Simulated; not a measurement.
# K_Lu (site 1) in K3LuF6 (P2_1/c), charge 0, part 2 of 2

How does the lattice of K3LuF6 (P2_1/c) respond to K_Lu (site 1) at charge 0, and which states lie at the filling edge? The model is a cell of 60 host atoms with 1 Lu taken out and 1 K put in.

Plane-wave PAW DFT, PBEsol; relaxation and single points of a defect supercell.

So far: The starting structure; Geometry, PBEsol.

In doubt: warnings of the run leave room for a lower electronic state (step 2), so energies may not be the lowest and differences between runs may mislead.

## 2. Geometry, PBEsol (continued)

Level of this step: plane-wave PAW DFT, PBEsol; relaxation of all atoms of a defect supercell.

The steps of the relaxation:

```csv
step,energy less that of the first step (eV),largest force component (eV/Å)
1,0.0000,2.2998
2,-1.6253,1.1515
3,-2.3499,0.2811
4,-2.4199,0.0493
5,-2.4296,0.0318
6,-2.4311,0.0281
7,-2.4341,0.0053
8,-2.4345,0.0067
```

The atoms that moved most (Å, from the sites as typed, ahead of the random displacement, the mean shift of all atoms taken out):

```csv
atom,dx,dy,dz,length
F58,-0.105,0.253,-0.506,0.576
F56,0.140,-0.216,0.341,0.427
F46,0.234,0.192,-0.299,0.426
F44,-0.236,-0.161,0.302,0.415
F34,-0.236,-0.224,-0.217,0.391
F28,-0.172,-0.146,-0.304,0.379
F32,0.218,0.244,0.181,0.374
F26,0.113,0.083,0.218,0.259
```

The largest force component ends at 0.0067 eV/Å, within the tolerance of 0.02 eV/Å. The energy fell by 2.43 eV, counted from the randomly displaced start.

Neighbours of K23 at the end:

```csv
atom,distance (Å)
F56,2.470
F58,2.474
F34,2.504
F32,2.507
F44,2.524
F46,2.527
K13,3.602
K17,3.608
```

## 3. Levels and charges at this geometry

The relaxed structure is kept and the sampling changed to a 2×2×2 shifted mesh. This run also reports how far each state near the gap is spread.

The sampling is now a 2×2×2 shifted mesh.

File q0.point/input.yaml:

```yaml
crystal:
  checkpoint: "../q0.relax_smeared.run"
  host: checkpoint
basis:
  ecutwfc: 420
  xc_grid: 2
hamiltonian:
  xc: pbesol
kpoints:
  mp_grid: { grid: [2, 2, 2], shift: [0.5, 0.5, 0.5] }
scf:
  occupations: { method: fermi_dirac, width: 0.01 }
  max_iter: 60
output:
  forces: true
  eigenvalues: true
  charged_corrections:
    epsilon: [2.05, 2.05, 2.03]
    static_epsilon: [[8.0, 0.0, -3.17], [0.0, 7.7, 0.0], [-3.17, 0.0, 16.17]]
    defect_position: [0.333333, 0.666667, 0.0]
  eigenstates: { localisation: true }
  populations: true
  band_densities: [{ bands: [v1, v1] }, { bands: [c1, c1] }]
  write_density: true
  write_potential: true
  volumetric_format: npy
checkpoint:
  read: "../q0.relax_smeared.run"
  write: "../q0.point.run"
  compress: false
  write_wavefunctions: false
  write_every: 100000
```

Launch:

```
$ dft run input.yaml --threads 4 --pin off --max-ram 7536MiB --backend cpu --events-out ev --progress --plain --runs-dir out
```

Numbers of over 12 decimals in the logs are rounded to 6 here.

The program printed:

```text
[...]
crystal.checkpoint: the structure is that of <dir>, a `relax` run, at its step 8: its result, under pbesol at a charge of 0 e; 60 atoms read, 0 with a starting moment; crystal.structure_sha256 for this input is
Lu: projections on atomic orbitals take those of the free atom [Kr 4d10] 4f14 5s2 5p6 5d1 6s2, of charge +0.00 (hamiltonian.pseudopotentials.projection_atoms); the dataset's partial waves leave at most 5.1e-5 of an orbital's norm unspanned inside its sphere
[...]
Crystal: 60 atoms, lattice volume = 1085.110 Å³
Basis set: ecut = 420 eV, 21221 PW (Γ), exchange–correlation on 192×128×150 points (8 copies of the dense FFT grid, shifted against one another)
Bands: 334, of which v1, the nominal top of the filled ones, is band 274 counted from 1 (273 counted from 0)
Symmetry: 1 space group operations
[...]
k-points: 4 of 8 (time reversal used)
[...]
Stability of the state it starts from, as read at its close in the unpolarized treatment: not read negative (Ritz values of 1 − χ₀K, real part plus size of imaginary part, from 1.3 to 1.3, by its mixing steps under no symmetry)
[...]
iter 1 solved again at ethr=9.54e-5 eV; its pass at ethr=3.10e-3 eV (dr2=5.23e-1 eV) is discarded
[...]
SCF iter  31: F=-130763.184751 eV  HF=-130763.184751 eV  |F-HF|=7.42e-8  |Δ(HF+E_count)|=   2.30e-9  Δρ=2.53e-6  dr2=7.77e-8  ethr=1.82e-11  ⟨swp⟩=7.0  Hψ=7888  notcnv=0
SCF 1 converged in 31 iterations: F = -130763.184751 eV  dr2 = 7.77e-8
[...]
SCF converged after 31 iterations
Free energy (F): -130763.184751 eV
[...]
Internal energy: -130763.139032 eV  (E = F + TS)
E sigma→0 (E₀):  -130763.161892 eV
Entropy (-TS):   -0.045719 eV (-0.762 meV/atom)
Fermi energy:    1.689206 eV
[...]
--- Forces (eV/Å), atoms counted from 1 ---
  atom   1  K      0.00051713    -0.00096885     0.00867853
  atom   2  K     -0.00024948    -0.00071446    -0.00044536
  [... 5 atoms left out ...]
  atom   8  K      0.00099249    -0.00353166    -0.00015345
  [... 4 atoms left out ...]
  atom  13  K     -0.00089218     0.00153412    -0.00305867
  [... 3 atoms left out ...]
  atom  17  K      0.00330257    -0.00330451     0.00055048
  [... 5 atoms left out ...]
  atom  23  K     -0.00151377     0.00109072    -0.00160544
  [... 8 atoms left out ...]
  atom  32  F     -0.00373896    -0.00817312     0.00117857
  [... 1 atom left out ...]
  atom  34  F      0.00379816     0.00731483    -0.00271436
  [... 9 atoms left out ...]
  atom  44  F      0.00100282     0.00015107     0.00724755
  [... 1 atom left out ...]
  atom  46  F      0.00067662     0.00028428    -0.00657067
  [... 9 atoms left out ...]
  atom  56  F     -0.00421439    -0.00091132    -0.00032765
  [... 1 atom left out ...]
  atom  58  F      0.00360257    -0.00020822     0.00056872
  [... 2 atoms left out ...]
  max |Σ_I F_I| component: 1.01e-5 eV/Å
--- Band table (eV) ---
[...]
[... further k-points left out ...]
--- Löwdin populations: 60 sites ---
  site symbol       q [e]
     0      K      8.1394
     1      K      8.1304
  [... 5 atoms left out ...]
     7      K      8.1341
  [... 4 atoms left out ...]
    12      K      8.1346
  [... 3 atoms left out ...]
    16      K      8.1348
  [... 5 atoms left out ...]
    22      K      8.1327
  [... 8 atoms left out ...]
    31      F      7.6398
  [... 1 atom left out ...]
    33      F      7.6396
  [... 9 atoms left out ...]
    43      F      7.6411
  [... 1 atom left out ...]
    45      F      7.6332
  [... 9 atoms left out ...]
    55      F      7.6435
  [... 1 atom left out ...]
    57      F      7.6367
  [... 2 atoms left out ...]
  spilling = 0.003199 (of n_electrons = 548.000000)
--- Band densities, each state counted as filled ---
  window                                       electrons  max residual (eV)  cut levels
  bands: [v1, v1]                               2.000000             4.1e-9           0
  bands: [c1, c1]                               2.000000             3.5e-9           0
```

Wall time 3.2 min (4 threads of Intel Xeon Platinum 8259CL at 2.50GHz (Skylake/Cascade Lake), shared host); peak memory 5.8 GiB.

Under PBEsol at a 2×2×2 shifted mesh the largest force component on this structure is 0.01 eV/Å.

From eigenstates.tsv, first k-point; energies on the run's zero. The participation number counts the atoms that a state is spread over, of 60; bands count from 0.

```csv
spin,band,energy (eV),occupation,participation,largest share on,share
both,269,1.642,1.98,12.6,Lu22,0.20
both,270,1.655,1.94,16.8,Lu22,0.13
both,271,1.660,1.90,16.8,F34,0.11
both,272,1.667,1.80,12.1,F34,0.17
both,273,1.675,1.61,10.4,F56,0.20
both,274,1.683,1.29,9.9,F46,0.18
both,275,8.506,0.00,50.4,F36,0.03
both,276,8.730,0.00,50.7,F52,0.03
both,277,9.745,0.00,48.1,F31,0.03
both,278,9.861,0.00,44.7,F36,0.04
both,279,10.030,0.00,47.1,F29,0.03
```

Löwdin populations of the atoms near the centre, and their excess over far atoms of the same element, which can also hold differences between inequivalent host sites (the log counts sites from 0):

```csv
atom,distance from the centre (Å),electrons,excess
K23,0.02,8.133,0.001
F56,2.45,7.643,0.076
F58,2.49,7.637,0.069
F32,2.50,7.640,0.072
F34,2.51,7.640,0.072
F44,2.52,7.641,0.073
F46,2.53,7.633,0.065
K13,3.59,8.135,0.002
```

Valence density in the ab plane at fractional z = 1.000, through the centre, with atoms of K and Lu and F within 0.45 Å of it. It is the smooth field of the valence electrons, not physical close to the nuclei.

Ten steps, logarithmic in the rise over the least value, from '0' (0 e/Å³) to '9' (38 e/Å³), each cell a mean:
```
9630000000000000000000000000000000001368
5310000000001100000000000023210001111246
2110000000001000000000000244431001211112
2321000000000000000011001455431001110001
4431000000000010000111002455420000000002
4421000000001232100110001333200000000002
2210000000023443100000000111000000000001
0000000000134553100000000000000000000000
0000000000134543100000000111000000000000
2210000000123321000000001332100000000012
4420001100011100000000013453100000000134
5420011100000000000000013432000011000245
5310000000000011100000001221100121100245
3200000000000121100000000134321121000234
1000000000000111000000001478631110000011
0000000000000000000000003699731000000000
1000000000000000000001113698620000000011
2000000000001222100122212465210000000133
2100000000013443100133211122110000001344
2000011100134554100122100012331000001344
1100123200135543100011000014431000001222
4321232100124431000000000023421000000112
7641121000011110000000000012210000000136
9841000000000000000000000000000000000269
```
Columns run along a (14.1 Å), rows up along b (9.0 Å). Atoms in or near the plane, at fractional coordinates: K at (0.99, 0.50), K at (0.33, 0.16), K at (0.68, 0.83), Lu at (0.00, 0.00), K at (0.33, 0.67), Lu at (0.67, 0.33), F at (0.95, 0.22).

Electrostatic potential energy in the ab plane at fractional z = 1.000, through the centre, with atoms of K and Lu and F within 0.45 Å of it. With pseudopotentials it is smooth inside the atoms' cores, unlike the true potential.

Values in eV, 13 rows by 16 columns, each cell a mean:
```
-33   2   9   9   9   9   9   9   9   8   2  -2   7   9   1 -36
 -2   8   9   9   9   9   9   9   9   5 -26 -27   5   8   5  -6
-20   7   9   9   8   2   5   9   9   2 -32 -19   7   9   8   6
  1   9   9   9  -2 -31  -6   9   9   6  -2   4   8   9   9   9
  5   8   9   8 -14 -38  -4   9   9   9   7   9   9   9   8   7
-21   5   9   9   0  -5   7   9   9   6 -18   8   9   9   7 -11
-31   5   9   9   8   8   9   9   9   6  -6   3   7   8   4 -32
 -5   8   9   9   9   9   9   9   9   4 -23 -25   4   9   5 -13
  8   9   9   9   9   8   8   9   8  -6 -43 -34   4   9   8   7
  7   9   9   9   5 -10   0   8   1  -4 -32 -12   7   9   9  -6
  5   7   8   8 -10 -40  -9   8   1   5   1  -6   9   9   7 -18
-16   1  -1   8 -10 -27   1   9   9   9   4 -14   9   9   8  -4
-42  -4   8   8   5   4   8   9   9   9   9   7   9   9   4 -32
```
Columns run along a (14.1 Å; values clipped at the 3rd and 97th percentile), rows up along b (9.0 Å). Atoms in or near the plane, at fractional coordinates: K at (0.99, 0.50), K at (0.33, 0.16), K at (0.68, 0.83), Lu at (0.00, 0.00), K at (0.33, 0.67), Lu at (0.67, 0.33), F at (0.95, 0.22).

## 4. Results

```
charge                                                                 : 0
total moment                                                           : none, the run has no spin polarisation
energy over the lowest state of this charge, uncorrected               : 0.13 eV
energy gained in the first finished relaxation of this state as set up : 2.43 eV, from the randomly displaced start
largest displacement from the ideal sites                              : 0.58 Å
neighbours of K23                                                      : F 2.47, F 2.47, F 2.50, F 2.51, F 2.52, F 2.53 Å
move of K23 off its site                                               : 0.02 Å
states at the filling edge                                             : filled in part
```

What this shows: At charge 0 the cell relaxes by 2.43 eV from its start (a figure that depends in part on that start) in its first finished relaxation; after the last one (PBEsol) atoms stand up to 0.58 Å from the ideal sites. Another run of this charge, with another spin or start, lies 0.13 eV lower under PBEsol at a 2×2×2 shifted mesh, a margin that sampling or further relaxation can turn. The energy fell by 2.434 eV from the randomly displaced start; against the sites as typed, F58 ends farthest off, by 0.58 Å, once the mean shift is taken out. Under PBEsol at a 2×2×2 shifted mesh, some levels at the filling edge are filled in part, under a smearing of 0.01 eV. Fixed occupations did not converge here, and a width of 0.01 eV did. Limits: PBEsol makes the gap too small and tends to spread out bound carriers; spin–orbit coupling, which can matter with heavy atoms, is left out.

[Logs are printed without paths, hosts, clocks, repeated set-up lines and the standing remarks that a program may print on its own settings, such as how far it seeks lower states.]

[Hosts, paths, dates, database ids (printed as entryN), source tags and the programs' standing remarks are cut or masked in the printed files.]

[A defect's name tells the site on which it was built; relaxed atoms can leave that site.]

[For some hosts the program warned that the k-mesh of the response run may be too coarse for force constants and the static dielectric constant; such warnings are not shown here.]
